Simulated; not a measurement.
# P2W (Cmc2_1): electron–phonon coupling and resistivity

Aim: how strongly do electrons couple to phonons in P2W (Cmc2_1), and what resistivity does that give?

Calculated with an electronic-structure code; DFT PBEsol, scalar-relativistic, plane waves, PAW; PAW set soft_1.

**What experiment says.**

For WP2 (single crystals grown by chemical vapour transport), “Large magnetoresistance in type-II Weyl semimetal WP2” (2017, arxiv:1708.08877) gives, by heat capacity: Sommerfeld coefficient γ (electronic term of C/T at low temperature (paper prints K^-1, C/T …) 1.5 ± 0.05 mJ/(mol K²).

### Step 1. Set-up

The structure is orthorhombic, space group Cmc2_1 (No. 36). Conventional cell: a = 3.165 Å, b = 11.160 Å, c = 4.973 Å, α = 90.00°, β = 90.00°, γ = 90.00°. Nearest to P lie 1 P at 2.15 Å and 4 W at 2.48 to 2.49 Å. Nearest to P lie 1 P at 2.15 Å and 3 W at 2.49 Å. W has 7 P at 2.48 to 2.49 Å nearest. Farther neighbours are not listed.

### Step 2. Relaxation

The structure is brought to rest under this functional.

Contents of input.yaml:

```yaml
crystal:
  lattice:
    - [1.58245, -5.57995, 0.0]
    - [1.58245, 5.57995, 0.0]
    - [0.0, 0.0, 4.9732]
  atoms:
    - { symbol: P, position: [0.5701, 0.4299, 0.1167] }
    - { symbol: P, position: [0.4299, 0.5701, 0.6167] }
    - { symbol: P, position: [0.702, 0.298, 0.8003] }
    - { symbol: P, position: [0.298, 0.702, 0.3003] }
    - { symbol: W, position: [0.90686, 0.09314, 0.0] }
    - { symbol: W, position: [0.09314, 0.90686, 0.5] }
kpoints:
  mp_grid: { grid: [8, 8, 6] }
hamiltonian:
  xc: pbesol
  pseudopotentials: { kind: paw, paw: { folder: soft_1 }, xc_functional: pbe }
scf:
  occupations: { method: gaussian, width: 0.1 }
output:
  forces: true
  stress: true
  eigenvalues: true
relax:
  adjacent_minimum: "off"
  f_tol: 0.005
  max_steps: 80
  cell: { stress_tol: 0.05 }
```

Command:

```bash
$ dft run input.yaml --threads 16 --pin off --max-ram 92160MiB --backend cuda --events-out ev --progress --plain --runs-dir out --max-vram 78GiB
```

Numbers of over 12 decimals in the logs are rounded to 6 here.

The log of the run:

```text
Engine: dft, aarch64-unknown-linux-gnu
Pseudopotentials: kind: paw
Pseudopotential: P, paw, valence charge 5, recommended cutoff 420 eV (normal), soft_1/P.paw
Pseudopotential: W, paw, valence charge 14, recommended cutoff 420 eV (normal), soft_1/W.paw
Functional definition: PBEsol
  exchange = pbesol_x
  correlation = pbesol_c
[...]
Crystal: 6 atoms, lattice volume = 87.827 Å³
Basis set: ecut = 420 eV, 1735 PW (Γ), exchange–correlation on 80×80×72 points (8 copies of the dense FFT grid, shifted against one another)
Bands: 30, of which v1, the nominal top of the filled ones, is band 24 counted from 1 (23 counted from 0)
Symmetry: 4 space group operations
Space group: Cmc21 (ITA 36), of the structure as read, at distance tolerance 4.4e-5 Å
k-points: 84 of 384 (time reversal used)
Non-local potential: P, projectors of the file, l = 0: 2, l = 1: 2, l = 2: 1
Non-local potential: W, projectors of the file, l = 0: 3, l = 1: 2, l = 2: 2, l = 3: 1
PAW form: soft (Blöchl's): semilocal exchange-correlation on the pseudo side does not see the compensation charge
PAW frozen core: P, regenerated for the run's functional, and the local potential with it (the file was generated under x = pbe(κ = 0.804, μ = 0.219515), c = pbe(β = 0.066725))
PAW frozen core: W, regenerated for the run's functional, and the local potential with it (the file was generated under x = pbe(κ = 0.804, μ = 0.219515), c = pbe(β = 0.066725))
PAW one-centre angular grid: P, 110 points (default); XC on 64 Gauss nodes
PAW one-centre angular grid: W, 590 points (default); XC on 64 Gauss nodes
Initial density: superposition of atomic densities (chi_scale 0.1, normalization cell, long waves kept (reshape's long-wave potential 0.00 eV rms))
Initial wavefunctions: pseudopotential atomic-orbital guess
[...]
Functional: x = pbesol(κ = 0.804, μ = 0.123457), c = pbesol(β = 0.046)
SCF iter   1: F=—  HF=-23478.809334 eV  |F-HF|=—  |Δ(HF+E_count)|=         —  Δρ=5.12e-2  dr2=1.77e0  ethr=3.10e-3  ⟨swp⟩=6.8  Hψ=13271  notcnv=0
preconditioner: auto → Kerker (q_TF=auto, 2.467 Å⁻¹)  [metal: Δε(μ)=0.029 eV  Ē_g=8.163 eV  σ=0.100 eV  W_gap=0.16  n_scr=22 (ndim 8)  ℏωp=22.4 eV  f_vac=0.000  D(μ)=1.03/eV (n_scr^D=4)]
SCF iter   2: F=—  HF=-23478.416991 eV  |F-HF|=—  |Δ(HF+E_count)|=   3.92e-1  Δρ=2.88e-2  dr2=5.30e-1  ethr=3.10e-3  ⟨swp⟩=2.0  Hψ=3631  notcnv=0  defer=53
[...]
SCF iter   7: F=-23478.241930 eV  HF=-23478.241930 eV  |F-HF|=1.73e-8  |Δ(HF+E_count)|=   2.62e-7  Δρ=7.85e-6  dr2=5.39e-8  ethr=2.08e-10  ⟨swp⟩=7.9  Hψ=13862  notcnv=0
SCF 1 converged in 7 iterations: F = -23478.241930 eV  dr2 = 5.39e-8
  greatest PAW one-centre occupation: 0.999 electrons in one spin orbital (limit 2), on the W atom at site 5 (counted from 0), in its partial waves of l = 0
relax step   1: F+E_penalty+E_count = -23478.24192966 eV  Δ(F+E_penalty+E_count) = +0.000e0 eV  max|allowed force component| = 1.390e-1 eV/Å  Δτ_max = 0.0000 Å  P = -2.038 GPa  Ω = 87.827 Å³  (7 SCF iters, dr2 threshold 1.00e-7 eV, accepted)
[...]
Crystal: 6 atoms, lattice volume = 86.253 Å³
Basis set: ecut = 420 eV, 1699 PW (Γ), exchange–correlation on 80×80×72 points (8 copies of the dense FFT grid, shifted against one another)
[...]
iter 1 solved again at ethr=1.15e-5 eV; its pass at ethr=3.10e-3 eV (dr2=5.50e-3 eV) is discarded
SCF iter   1: F=—  HF=-23478.247868 eV  |F-HF|=—  |Δ(HF+E_count)|=         —  Δρ=2.14e-3  dr2=5.66e-3  ethr=1.15e-5  ⟨swp⟩=1.3  Hψ=13441  notcnv=0
preconditioner: auto → Kerker (q_TF=auto, 2.474 Å⁻¹)  [metal: Δε(μ)=0.026 eV  Ē_g=8.104 eV  σ=0.100 eV  W_gap=0.14  n_scr=22 (ndim 8)  ℏωp=22.6 eV  f_vac=0.000  D(μ)=1.10/eV (n_scr^D=4)]
SCF iter   2: F=—  HF=-23478.247026 eV  |F-HF|=—  |Δ(HF+E_count)|=   8.42e-4  Δρ=1.17e-3  dr2=1.34e-3  ethr=1.15e-5  ⟨swp⟩=1.3  Hψ=2621  notcnv=0
[...]
SCF iter   5: F=-23478.246686 eV  HF=-23478.246686 eV  |F-HF|=9.82e-8  |Δ(HF+E_count)|=   6.07e-7  Δρ=1.21e-5  dr2=2.14e-7  ethr=1.25e-9  ⟨swp⟩=6.4  Hψ=13372  notcnv=0
SCF 2 converged in 5 iterations: F = -23478.246686 eV  dr2 = 2.14e-7
relax step   2: F+E_penalty+E_count = -23478.24668631 eV  Δ(F+E_penalty+E_count) = -4.757e-3 eV  max|allowed force component| = 7.271e-2 eV/Å  Δτ_max = 0.0217 Å  P = +1.301 GPa  Ω = 86.253 Å³  energy of the carried Pulay correction = +3.803e-4 eV  (5 SCF iters, dr2 threshold 6.00e-7 eV, accepted)
[...]
relax step   3: F+E_penalty+E_count = -23478.25063617 eV  Δ(F+E_penalty+E_count) = -3.950e-3 eV  max|allowed force component| = 2.803e-2 eV/Å  Δτ_max = 0.0101 Å  P = +0.055 GPa  Ω = 86.872 Å³  energy of the carried Pulay correction = +2.298e-4 eV  (5 SCF iters, dr2 threshold 6.00e-7 eV, accepted)
[...]
relax step   4: F+E_penalty+E_count = -23478.25070905 eV  Δ(F+E_penalty+E_count) = -7.288e-5 eV  max|allowed force component| = 1.682e-2 eV/Å  Δτ_max = 0.0007 Å  P = +0.021 GPa  Ω = 86.885 Å³  energy of the carried Pulay correction = +2.267e-4 eV  (4 SCF iters, dr2 threshold 8.53e-8 eV, accepted)
[...]
relax step   5: F+E_penalty+E_count = -23478.25072054 eV  Δ(F+E_penalty+E_count) = -1.149e-5 eV  max|allowed force component| = 8.563e-3 eV/Å  Δτ_max = 0.0012 Å  P = -0.052 GPa  Ω = 86.908 Å³  energy of the carried Pulay correction = +2.212e-4 eV  (4 SCF iters, dr2 threshold 1.77e-8 eV, accepted)
[...]
relax step   6: F+E_penalty+E_count = -23478.25073551 eV  Δ(F+E_penalty+E_count) = -1.497e-5 eV  max|allowed force component| = 8.538e-4 eV/Å  Δτ_max = 0.0006 Å  P = -0.003 GPa  Ω = 86.893 Å³  energy of the carried Pulay correction = +2.248e-4 eV  (3 SCF iters, dr2 threshold 1.88e-8 eV, accepted)
[...]
SCF 7 converged in 5 iterations: F = -23478.250517 eV  dr2 = 6.97e-12
relax step   7: F+E_penalty+E_count = -23478.25051716 eV  Δ(F+E_penalty+E_count) = +2.183e-4 eV  max|allowed force component| = 8.652e-4 eV/Å  Δτ_max = 0.0000 Å  P = -0.004 GPa  Ω = 86.893 Å³  stress off target by 8.23e-3 GPa  SCF on the basis re-selected at this cell (its energy is not comparable with the rows above)  (5 SCF iters)
basis re-selected at this cell: Δ(F+E_penalty+E_count) = +2.183e-4 eV, ΔP = -0.002 GPa vs the last step (what re-selecting the basis moved, of the pressure what is left beyond the Pulay correction that the steps carried, after the strain that the cell walked since its last selection, with what the two solves' SCF thresholds leave and, on support functions, any second-order correction that the steps lacked; it is no m [...]
SCF converged after 5 iterations
Free energy (F): -23478.250517 eV
Harris-Foulkes:  -23478.250517 eV  (|F-HF|=3.64e-12)
Internal energy: -23478.245196 eV  (E = F + TS)
E sigma→0 (E₀):  -23478.247857 eV
Entropy (-TS):   -0.005321 eV (-0.887 meV/atom)
Fermi energy:    15.474832 eV
--- Per-component energies (eV) ---
  E_band       = -196.523157
  E_kinetic    = 1134.988725
  E_local      = -1969.033343  (includes V_loc(G=0)·N_el)
  E_nonlocal   = 82.615876
  E_hartree    = 815.278317
  E_xc         = -827.988201
  E_vxc        = -716.525551  (∫ρ·V_xc dr)
  E_paw        = -19075.221694  (= ΣΔE_a)
  E_vpaw       = -359.125830  (= ΣTr[D̂ρ^β])
  E_aug_tail   = 0.000306  (compensation charges beyond the density's cutoff)
  E_ewald      = -3639.513282
  E_core_change = 0.628100  (= ΣΔE_core)
  E_smearing   = -0.005321  (= −TS)
  E_closure    = 0.000000  (closes the sum)
  Σ components = -23478.250517   (vs F -23478.250517, Δ=0.00e0)
--- Forces (eV/Å), atoms counted from 1 ---
  atom   1  P     -0.00000000     0.00006834     0.00016373
  atom   2  P      0.00000000    -0.00006834     0.00016373
  atom   3  P     -0.00000000    -0.00020880     0.00070141
  atom   4  P      0.00000000     0.00020880     0.00070141
  atom   5  W     -0.00000000    -0.00008529    -0.00086520
  atom   6  W      0.00000000     0.00008529    -0.00086520
  max |Σ_I F_I| component: 1.25e-7 eV/Å
--- Stress (GPa, compression-positive) ---
       -0.002889       0.000000      -0.000000
        0.000000      -0.002345       0.000000
       -0.000000       0.000000      -0.008231
  P = ⅓ Tr σ = -0.0045 GPa (-0.045 kbar)
--- Band table (eV; the first three rows and the last of 84) ---
  k-point 0: bands = [... 20 lower, 13.3316, 13.9459, 14.2452, 14.5921, 15.7862, 16.8406, 16.8413, 17.5054, ... 2 higher]
  k-point 1: bands = [... 20 lower, 13.8850, 13.9982, 14.2067, 14.9168, 15.9324, 16.8470, 16.9619, 17.7939, ... 2 higher]
  k-point 2: bands = [... 20 lower, 14.1717, 14.2647, 14.6802, 15.3569, 16.2326, 16.7077, 17.2230, 17.8290, ... 2 higher]
  k-point 83: bands = [... 20 lower, 13.7135, 13.7135, 14.3275, 14.3275, 16.5110, 16.5110, 18.2955, 18.2955, ... 2 higher]
--- Relaxed structure (6 steps of the walk, 6 accepted, 1 SCFs on fresh bases) ---
  F+E_penalty+E_count = -23478.25051716 eV   max|allowed force component| = 8.652e-4 eV/Å   (the final SCF, on the basis selected at the relaxed cell)
  cell:  # Å, volume = 86.8932 Å³
    - [1.576411, -5.564825, -2.0963630676395285e-18]
    - [1.576411, 5.564825, -2.0963630676395292e-18]
    - [-6.588285764469591e-18, 0, 4.952616]
  atoms:
    - { symbol: P, position: [0.570106, 0.429894, 0.117307] }
    - { symbol: P, position: [0.429894, 0.570106, 0.617307] }
    - { symbol: P, position: [0.703004, 0.296996, 0.799278] }
    - { symbol: P, position: [0.296996, 0.703004, 0.299278] }
    - { symbol: W, position: [0.906907, 0.093093, 0.000414883] }
    - { symbol: W, position: [0.093093, 0.906907, 0.500415] }
```

Wall time 4.7 s (1 × NVIDIA GB200 with 16 threads of Arm Neoverse V2, shared host); peak memory 1.1 GiB; 16 s of CPU time.

Step by step:

```tsv
step	energy less that of the first step (eV)	largest force component (eV/Å)	pressure (GPa)	volume (Å³)
1	0.0000	0.1390	-2.04	87.83
2	-0.0048	0.0727	1.30	86.25
3	-0.0087	0.0280	0.06	86.87
4	-0.0088	0.0168	0.02	86.89
5	-0.0088	0.0086	-0.05	86.91
6	-0.0088	0.0009	0.00	86.89
7*	-0.0086	0.0009	0.00	86.89
```

Relaxation steps marked * repeat the geometry before them on a plane-wave basis chosen anew for their cell, so energy and pressure can jump there.

Forces are held to the 4 operations that the run works with; a distortion that breaks them can't arise in this run.

```tsv
conventional cell, symmetrised	before	after	change
a (Å)	3.165	3.153	-0.4 %
b (Å)	11.160	11.130	-0.3 %
c (Å)	4.973	4.953	-0.4 %
volume (Å³/atom)	14.64	14.48	-1.1 %
```

The atoms that moved most (Å, as changes of fractional coordinates times the final cell):

```tsv
atom	dx	dy	dz	length
P4	0.000	0.011	-0.005	0.012
P3	0.000	-0.011	-0.005	0.012
```

Final coordinates:

```xyz
6
Lattice="1.5764 -5.5648 0.0000 1.5764 5.5648 0.0000 0.0000 0.0000 4.9526" Properties=species:S:1:pos:R:3 pbc="T T T"
P     1.5764   -0.7803    0.5810
P     1.5764    0.7803    3.0573
P     1.5764   -2.2594    3.9585
P     1.5764    2.2594    1.4822
W     1.5764   -4.5287    0.0021
W     1.5764    4.5287    2.4784
```

Numbers from this step:

- pressure: -0.004489 GPa
- volume per atom: 14.48 Å³/atom
- metallic on mesh: yes
- gap on the k-mesh: 0 eV

The largest force is now 8.7e-4 eV/Å and the largest stress component 0.0082 GPa.

### Step 3. Relaxing tightly for phonons

Phonons are second derivatives about the minimum, so the remaining forces must be small: the thresholds are tightened.

Contents of input.yaml:

```yaml
crystal:
  lattice:
    - [1.5764114832, -5.5648251809, 0.0]
    - [1.5764114832, 5.5648251809, 0.0]
    - [0.0, 0.0, 4.9526160428]
  atoms:
    - { symbol: P, position: [0.5701059967, 0.4298940033, 0.1173073425] }
    - { symbol: P, position: [0.4298940033, 0.5701059967, 0.6173073425] }
    - { symbol: P, position: [0.7030044903, 0.2969955097, 0.7992777742] }
    - { symbol: P, position: [0.2969955097, 0.7030044903, 0.2992777742] }
    - { symbol: W, position: [0.9069065965, 0.0930934035, 0.0004148833] }
    - { symbol: W, position: [0.0930934035, 0.9069065965, 0.5004148833] }
kpoints:
  mp_grid: { grid: [10, 10, 6] }
hamiltonian:
  xc: pbesol
  pseudopotentials: { kind: paw, paw: { folder: soft_1 }, xc_functional: pbe }
scf:
  occupations: { method: methfessel_paxton, width: 0.2 }
output:
  forces: true
  stress: true
  eigenvalues: true
relax:
  adjacent_minimum: "off"
  f_tol: 0.001
  max_steps: 60
  cell: { stress_tol: 0.01 }
```

The log of the run:

```text
[the first part of the log is left out]
  E_closure    = -0.000000  (closes the sum)
  Σ components = -23478.244282   (vs F -23478.244282, Δ=0.00e0)
--- Forces (eV/Å), atoms counted from 1 ---
  atom   1  P      0.00000000     0.00019059     0.00011051
  atom   2  P      0.00000000    -0.00019059     0.00011051
  atom   3  P      0.00000000    -0.00024136     0.00010264
  atom   4  P      0.00000000     0.00024136     0.00010264
  atom   5  W      0.00000000    -0.00010289    -0.00021325
[...]
--- Relaxed structure (5 steps of the walk, 4 accepted, 1 SCFs on fresh bases) ---
[...]
cell:  # Å, volume = 86.8701 Å³
    - [1.575381, -5.568367, 0.0]
    - [1.575381, 5.568367, 0.0]
    - [0.0, 0.0, 4.951386]
  atoms:
    - { symbol: P, position: [0.570116, 0.429884, 0.117301] }
    - { symbol: P, position: [0.429884, 0.570116, 0.617301] }
    - { symbol: P, position: [0.703047, 0.296953, 0.799310] }
    - { symbol: P, position: [0.296953, 0.703047, 0.299310] }
    - { symbol: W, position: [0.906782, 0.093218, 0.000389468] }
    - { symbol: W, position: [0.093218, 0.906782, 0.500389] }
[key lines of the parts left out:]
P = ⅓ Tr σ = -0.0025 GPa (-0.025 kbar)
```

Run time: 5.4 s. Hardware: 1 × NVIDIA GB200 with 16 threads; peak memory 1.1 GiB.

Little changed from the start: no atom moved by 0.005 Å and no cell edge by 0.1 %.

Numbers from this step:

| Property | Result |
| --- | --- |
| pressure | -0.002535 GPa |

The largest force is now 2.4e-4 eV/Å and the largest stress component 0.0037 GPa, small enough for phonons.

(Part 1 of 3 ends here.)

[Logs are printed without paths, hosts, clocks, repeated set-up lines and the standing remarks that a program may print on its own settings, such as how far it seeks lower states.]

[Hosts, paths, dates, database ids (printed as entryN), source tags and the programs' standing remarks are cut or masked in the printed files.]
